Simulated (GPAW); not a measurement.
# GaAs: convergence and level of theory in optics, part 2 of 2

Settings are changed, step by step, from a base run on GaAs.

GPAW 26.7.0; DFT, LDA, plane-wave PAW (GPAW data sets), scalar-relativistic, RPA, optical limit.

So far, electronic dielectric constant ε∞, mean over x, y and z (by symmetry where fewer were run): step 4 (dielectric function, RPA) 18.5.

## (7) Fewer bands

Against step 4, at the same geometry, the band count changes.

How many empty bands does the window need?

This step: DFT, LDA, plane-wave PAW (GPAW data sets), scalar-relativistic, RPA, optical limit (GPAW 26.7.0).

Input file df.py:

```python
from gpaw.response.df import DielectricFunction

df = DielectricFunction('full.gpw', frequencies={'type': 'nonlinear', 'domega0': 0.03, 'omega2': 8},
                        ecut=50,
                        eta=0.1,
                        nbands=12,
                        txt='df.txt')
for direction in ['x']:
    df.get_dielectric_function(xc='RPA', direction=direction, filename=f'df_{direction}.csv')
```

On the command line:

```sh
$ OMP_NUM_THREADS=1 python df.py
```

Numbers of over 12 decimals in the logs are rounded to 6 here.

The program printed:

```text
Using integrator: PointIntegrator
NonLinearFrequencyDescriptor(from 0.000 to 28.364 eV, 384 points)
Nonperiodic BCs:  [False False False]
Using integrator: PointIntegrator
NonLinearFrequencyDescriptor(from 0.000 to 28.364 eV, 384 points)
Nonperiodic BCs:  [False False False]

Calculating chi0 body with:
    Ground state adapter containing:
    Number of spins: 1
    Number of kpoints: 4096
    Number of irreducible kpoints: 145
    Number of completely occupied states: 4
    Number of partially occupied states: 4

    Linear response parametrization:
    q_c: [0.0, 0.0, 0.0]
[...]
Calculating chi0 optical extensions with:
    Ground state adapter containing:
    Number of spins: 1
    Number of kpoints: 4096
    Number of irreducible kpoints: 145
    Number of completely occupied states: 4
    Number of partially occupied states: 4

    Linear response parametrization:
    Number of frequency points: 384
    Planewave cutoff: 50.0
    Number of bands: 12
    Number of planewaves: 27
    Broadening (eta): 0.1
Integrating chi0 head and wings.

Symmetries of q_c:
    Direct symmetries (Uq -> q): 24
    Indirect symmetries (TUq -> q): 24
In total 48 allowed symmetries.

145 groups of equivalent kpoints. 96.4599609375% reduction.

Integral kind: spectral function wings
```

Wall time 5.7 s (1 thread of Arm Neoverse V2, shared host); peak memory 0.2 GiB.

This step gave:

```
electronic dielectric constant ε∞, mean over x, y and z (by symmetry where fewer were run) : 18.41
```

The runs together. Im ε against photon energy; read off at these points:

```
photon energy (eV)  base run  fewer bands
              0.00         0            0
              0.50      3.58         3.58
              1.00      2.15         2.15
              1.50      3.65         3.65
              2.00      13.7         13.7
              2.50      12.3         12.3
              2.59      13.4         13.4
              3.00      12.2         12.1
              3.50      9.14         9.04
              4.00      22.3         21.9
              4.11      25.0         24.6
              4.50      20.2         20.0
              4.56      20.7         20.5
              5.00      7.88         7.86
              5.50      8.56         8.39
              5.71      10.5         10.4
              6.00      6.62         6.63
              6.50      4.62         4.66
              7.00      4.27         4.30
              7.50      3.13         3.21
              8.00      2.06         2.08
              8.50      2.22         2.24
              9.00      1.97         2.04
              9.50      1.50         1.58
             10.00      1.34         1.42
             10.50      1.25         1.36
             11.00     0.899        0.962
             11.50     0.907         1.01
             12.00     0.668        0.733
             12.50     0.550            -
             13.00     0.485            -
             13.50     0.471            -
             14.00     0.393            -
             14.50     0.410            -
             15.00     0.335            -
             15.50     0.325            -
             16.00     0.322            -
             16.50     0.282            -
             17.00     0.242            -
             17.50     0.274            -
             18.00     0.236            -
             18.50     0.204            -
             19.00     0.196            -
             19.50     0.150            -
             20.00     0.150            -
             20.50     0.156            -
             21.00     0.134            -
             21.50     0.129            -
             22.00     0.128            -
             22.50     0.128            -
             23.00     0.116            -
             23.50     0.113            -
             24.00     0.109            -
             24.50     0.119            -
             25.00     0.119            -
             25.50     0.120            -
             26.00     0.105            -
             26.50     0.105            -
             27.00    0.0973            -
             27.50     0.106            -
```

ε∞ goes from 18.5 to 18.4, at about the same cost with the bands' step included (this step alone took 5.7 s, against 9.3 s).

## (8) ALDA kernel

ALDA on top of RPA lets exchange and correlation respond too.

This step: DFT, LDA, plane-wave PAW (GPAW data sets), scalar-relativistic, linear-response TDDFT with the ALDA kernel, optical limit (GPAW 26.7.0).

Input file df.py:

```python
from gpaw.response.df import DielectricFunction

df = DielectricFunction('full.gpw', frequencies={'type': 'nonlinear', 'domega0': 0.03, 'omega2': 8},
                        ecut=50,
                        eta=0.1,
                        nbands=28,
                        txt='df.txt')
for direction in ['x']:
    df.get_dielectric_function(xc='ALDA', direction=direction, filename=f'df_{direction}.csv')
```

On the command line:

```sh
$ OMP_NUM_THREADS=1 python df.py
```

The program printed:

```text
Using integrator: PointIntegrator
NonLinearFrequencyDescriptor(from 0.000 to 46.201 eV, 455 points)
Nonperiodic BCs:  [False False False]
Using integrator: PointIntegrator
NonLinearFrequencyDescriptor(from 0.000 to 46.201 eV, 455 points)
Nonperiodic BCs:  [False False False]

Calculating chi0 body with:
    Ground state adapter containing:
    Number of spins: 1
    Number of kpoints: 4096
    Number of irreducible kpoints: 145
    Number of completely occupied states: 4
    Number of partially occupied states: 4

    Linear response parametrization:
    q_c: [0.0, 0.0, 0.0]
[...]
Calculating chi0 optical extensions with:
    Ground state adapter containing:
    Number of spins: 1
    Number of kpoints: 4096
    Number of irreducible kpoints: 145
    Number of completely occupied states: 4
    Number of partially occupied states: 4

    Linear response parametrization:
    Number of frequency points: 455
    Planewave cutoff: 50.0
    Number of bands: 28
    Number of planewaves: 27
    Broadening (eta): 0.1
Integrating chi0 head and wings.

Symmetries of q_c:
    Direct symmetries (Uq -> q): 24
    Indirect symmetries (TUq -> q): 24
In total 48 allowed symmetries.

145 groups of equivalent kpoints. 96.4599609375% reduction.

Integral kind: spectral function wings
```

The job ended after 11 s (1 thread; peak memory 0.42 GiB).

This step gave:

```
electronic dielectric constant ε∞, mean over x, y and z (by symmetry where fewer were run) : 19.42
centre of weight of the strongest loss peak in the window                                  : 16.51 eV
```

The Im ε has structure finer than the step of the table below, so its rows give means over 1 eV, whole bins alone (the curve runs from 0 to 27.8 eV). Peaks (eV: height): base run 0.4: 9.57, 2.0: 14.6, 4.1: 25.0, 4.6: 20.7, 5.7: 10.6; ALDA kernel 0.4: 9.71, 2.0: 16.2, 4.1: 27.4, 5.7: 10.3.

The runs together. Table of Im ε by photon energy; means over each step:

```
photon energy (eV)  base run  ALDA kernel
                 1      2.26         2.39
                 2      9.09         10.1
                 3      11.2         12.6
                 4      17.8         19.9
                 5      10.8         10.4
                 6      7.30         7.08
                 7      3.90         3.77
                 8      2.18         2.12
                 9      1.91         1.85
                10      1.37         1.31
                11     0.983        0.927
                12     0.659        0.603
                13     0.489        0.468
                14     0.414        0.409
                15     0.347        0.340
                16     0.316        0.312
                17     0.266        0.261
                18     0.242        0.223
                19     0.191        0.174
                20     0.153        0.142
                21     0.136        0.128
                22     0.130        0.124
                23     0.120        0.112
                24     0.113        0.109
                25     0.121        0.111
                26     0.108       0.0906
                27     0.100       0.0833
```

ε∞ goes from 18.5 to 19.4 and the centre of weight of the strongest loss peak goes from 16.3 to 16.5 eV, at about the same cost with the bands' step included (this step alone took 11 s, against 9.3 s).

## (9) Coarser mesh, 8×8×8

A change of the response mesh tests the sum over the zone.

This step: DFT, LDA, plane-wave PAW (GPAW data sets), scalar-relativistic, bands at fixed density (GPAW 26.7.0).

Input file nscf.py:

```python
from ase.dft.bandgap import bandgap
from gpaw import GPAW, FermiDirac

calc = GPAW('gs.gpw').fixed_density(kpts={'size': (8, 8, 8), 'gamma': True}, nbands=34, convergence={'bands': 28},
                                    occupations=FermiDirac(0.001), txt='nscf.txt')
print('gap (eV)', bandgap(calc, output=None)[0])
print('direct gap (eV)', bandgap(calc, direct=True, output=None)[0])
print('top band over the Fermi level (eV)', min(calc.get_eigenvalues(kpt=k)[27] for k in range(len(calc.get_ibz_k_points()))) - calc.get_fermi_level())
calc.write('full.gpw', mode='all')
```

On the command line:

```sh
$ OMP_NUM_THREADS=1 python nscf.py
```

The program printed:

```text
Diagonalizing LCAO Hamiltonian
Converting LCAO to pw mode
convergence criteria:
- Maximum integral of absolute [eigenst]ate change: 4e-08 eV^2 / valence electron
maximum number of iterations: 150

SCF iterations
|iter     |      energy | eigst |  dens |
|iter:   1||             | +3.57 |       |
|iter:   2||             | +1.83 |       |
|iter:   3||             | -0.25 |       |
[...]
|iter:   7||             | -6.14 |       |
|iter:   8||             | -7.10 |       |
|iter:   9||             | -7.79c|       |
SCF steps: 9
  __  _  _
 | _ |_)|_||  |
 |__||  | ||/\| - 26.7.0

Versions:
  Python: 3.12.14
  ASE:    3.29.0
  Numpy:  2.5.5
  Scipy:  1.18.1
  Libxc:  7.0.0

Input parameters:
  mode=PW(ecut=500.0),
  convergence={'bands': 28},
  gpts=array([21, 21, 21]),
  kpts=MonkhorstPack(size=(8, 8, 8), gamma=True),
  maxiter=150,
  nbands=34,
  occupations=Occupations(name='fermi-dirac', width=0.001, fixmagmom=False),
  parallel={},
  xc=XC(name='LDA')

--- standard output ---
gap (eV) 0.361257
direct gap (eV) 0.361257
top band over the Fermi level (eV) 27.947045
```

It took 18 s on 1 thread; peak memory 0.16 GiB.

Against step 3 (now k-mesh 8×8×8), the gap on the k-mesh stays at 0.36 eV.

## (10) Dielectric function on the coarser mesh, 8×8×8

This step: DFT, LDA, plane-wave PAW (GPAW data sets), scalar-relativistic, RPA, optical limit (GPAW 26.7.0).

Edit df.py of step 8 so:

```diff
@@ -8,2 +8,2 @@
 for direction in ['x']:
-    df.get_dielectric_function(xc='ALDA', direction=direction, filename=f'df_{direction}.csv')
+    df.get_dielectric_function(xc='RPA', direction=direction, filename=f'df_{direction}.csv')
```

On the command line:

```sh
$ OMP_NUM_THREADS=1 python df.py
```

The program printed:

```text
Using integrator: PointIntegrator
NonLinearFrequencyDescriptor(from 0.000 to 46.201 eV, 455 points)
Nonperiodic BCs:  [False False False]
Using integrator: PointIntegrator
NonLinearFrequencyDescriptor(from 0.000 to 46.201 eV, 455 points)
Nonperiodic BCs:  [False False False]

Calculating chi0 body with:
    Ground state adapter containing:
    Number of spins: 1
    Number of kpoints: 512
    Number of irreducible kpoints: 29
    Number of completely occupied states: 4
    Number of partially occupied states: 4

    Linear response parametrization:
    q_c: [0.0, 0.0, 0.0]
[...]
Calculating chi0 optical extensions with:
    Ground state adapter containing:
    Number of spins: 1
    Number of kpoints: 512
    Number of irreducible kpoints: 29
    Number of completely occupied states: 4
    Number of partially occupied states: 4

    Linear response parametrization:
    Number of frequency points: 455
    Planewave cutoff: 50.0
    Number of bands: 28
    Number of planewaves: 27
    Broadening (eta): 0.1
Integrating chi0 head and wings.

Symmetries of q_c:
    Direct symmetries (Uq -> q): 24
    Indirect symmetries (TUq -> q): 24
In total 48 allowed symmetries.

29 groups of equivalent kpoints. 94.3359375% reduction.

Integral kind: spectral function wings
```

Wall time 4.1 s (1 thread); peak memory 0.19 GiB.

This step gave:

* electronic dielectric constant ε∞, mean over x, y and z (by symmetry where fewer were run): 55.31
* centre of weight of the strongest loss peak in the window: 16.64 eV

The sum runs over mesh points 0.24 Å⁻¹ apart with no interpolation, so peaks are partly noise of the mesh; over so small a direct gap single mesh points weigh heavily, so ε∞, n and their changes from run to run can be far off.

The Im ε has structure finer than the step of the table below, so its rows give means over 1 eV, whole bins alone (the curve runs from 0 to 27.8 eV). Peaks (eV: height): base run 0.4: 9.57, 2.0: 14.6, 4.1: 25.0, 4.6: 20.7, 5.7: 10.6; dielectric function on the coarser mesh, 8×8×8 0.4: 75.3, 2.0: 35.5, 4.1: 30.3, 5.7: 16.9.

The runs together. Im ε against photon energy; means over each step:

```
photon energy (eV)  base run  dielectric function on the coarser mesh, 8×8×8
                 1      2.26                                            4.87
                 2      9.09                                            15.4
                 3      11.2                                            10.5
                 4      17.8                                            18.6
                 5      10.8                                            8.19
                 6      7.30                                            9.26
                 7      3.90                                            3.72
                 8      2.18                                            1.86
                 9      1.91                                            2.15
                10      1.37                                            1.42
                11     0.983                                           0.832
                12     0.659                                           0.784
                13     0.489                                           0.489
                14     0.414                                           0.404
                15     0.347                                           0.342
                16     0.316                                           0.303
                17     0.266                                           0.293
                18     0.242                                           0.232
                19     0.191                                           0.171
                20     0.153                                           0.171
                21     0.136                                           0.137
                22     0.130                                           0.138
                23     0.120                                          0.0963
                24     0.113                                           0.125
                25     0.121                                           0.126
                26     0.108                                           0.105
                27     0.100                                          0.0975
```

ε∞ goes from 18.5 to 55.3 and the centre of weight of the strongest loss peak goes from 16.3 to 16.6 eV, in 23 % of the base run's time with the bands' step included (this step alone took 4.1 s, against 9.3 s).

## (11) Runs side by side

Times include the step that made the bands; memory is that of the last step alone.

Times are for 1 thread of Arm Neoverse V2, shared host. Results by setting:

```
no.                                                 run  electronic dielectric constant ε∞, mean over x, y and z (by symmetry where fewer were run)     time  memory (GiB)
  1                            dielectric function, RPA                                                                                       18.46     98 s          0.22
  2                                     tetrahedron sum                                                                                       16.47  1.7 min          0.23
  3  long-range kernel, α = 0.2 with scissors of 0.5 eV                                                                                       17.27     98 s          0.22
  4                                         fewer bands                                                                                       18.41     95 s           0.2
  5                                         ALDA kernel                                                                                       19.42  1.7 min          0.42
  6      dielectric function on the coarser mesh, 8×8×8                                                                                       55.31     23 s          0.19
```

## (12) Results

| Quantity | Value |
| --- | --- |
| electronic dielectric constant ε∞, mean over x, y and z (by symmetry where fewer were run) (RPA) | 18.5 |
| centre of weight of the strongest loss peak in the window, first axis | 16.3 eV |

ε∞ moves most in “dielectric function on the coarser mesh, 8×8×8” (+200 %), “tetrahedron sum” (-11 %) and “long-range kernel, α = 0.2 with scissors of 0.5 eV” (-6 %). It changes by under 1 % in “fewer bands”. On the mesh the gap is 0.36 eV and the least direct gap 0.36 eV. Across the runs of step 11 the electronic dielectric constant ε∞, mean over x, y and z (by symmetry where fewer were run) runs from 16.5 (tetrahedron sum) to 55.3 (dielectric function on the coarser mesh, 8×8×8), while the wall time spans a factor of 4.5. In the base spectrum excitons and phonon-assisted transitions are missing; LDA gaps are as a rule too small, which pulls the onset down and ε∞ up. Long-range and bootstrap kernels model the attraction of electron and hole only roughly. The curves end at 28 eV, about where the summed bands run out. In the base run the sum runs over mesh points 0.12 Å⁻¹ apart with no interpolation, so peaks are partly noise of the mesh; over so small a direct gap single mesh points weigh heavily, so ε∞, n and their changes from run to run can be far off.

[Machine, clock and banner lines and Python warnings are left out of the logs.]

[Logs are printed without paths, hosts, clocks, repeated set-up lines and the standing remarks that a program may print on its own settings, such as how far it seeks lower states.]

[Hosts, paths, dates, database ids (printed as entryN), source tags and the programs' standing remarks are cut or masked in the printed files.]
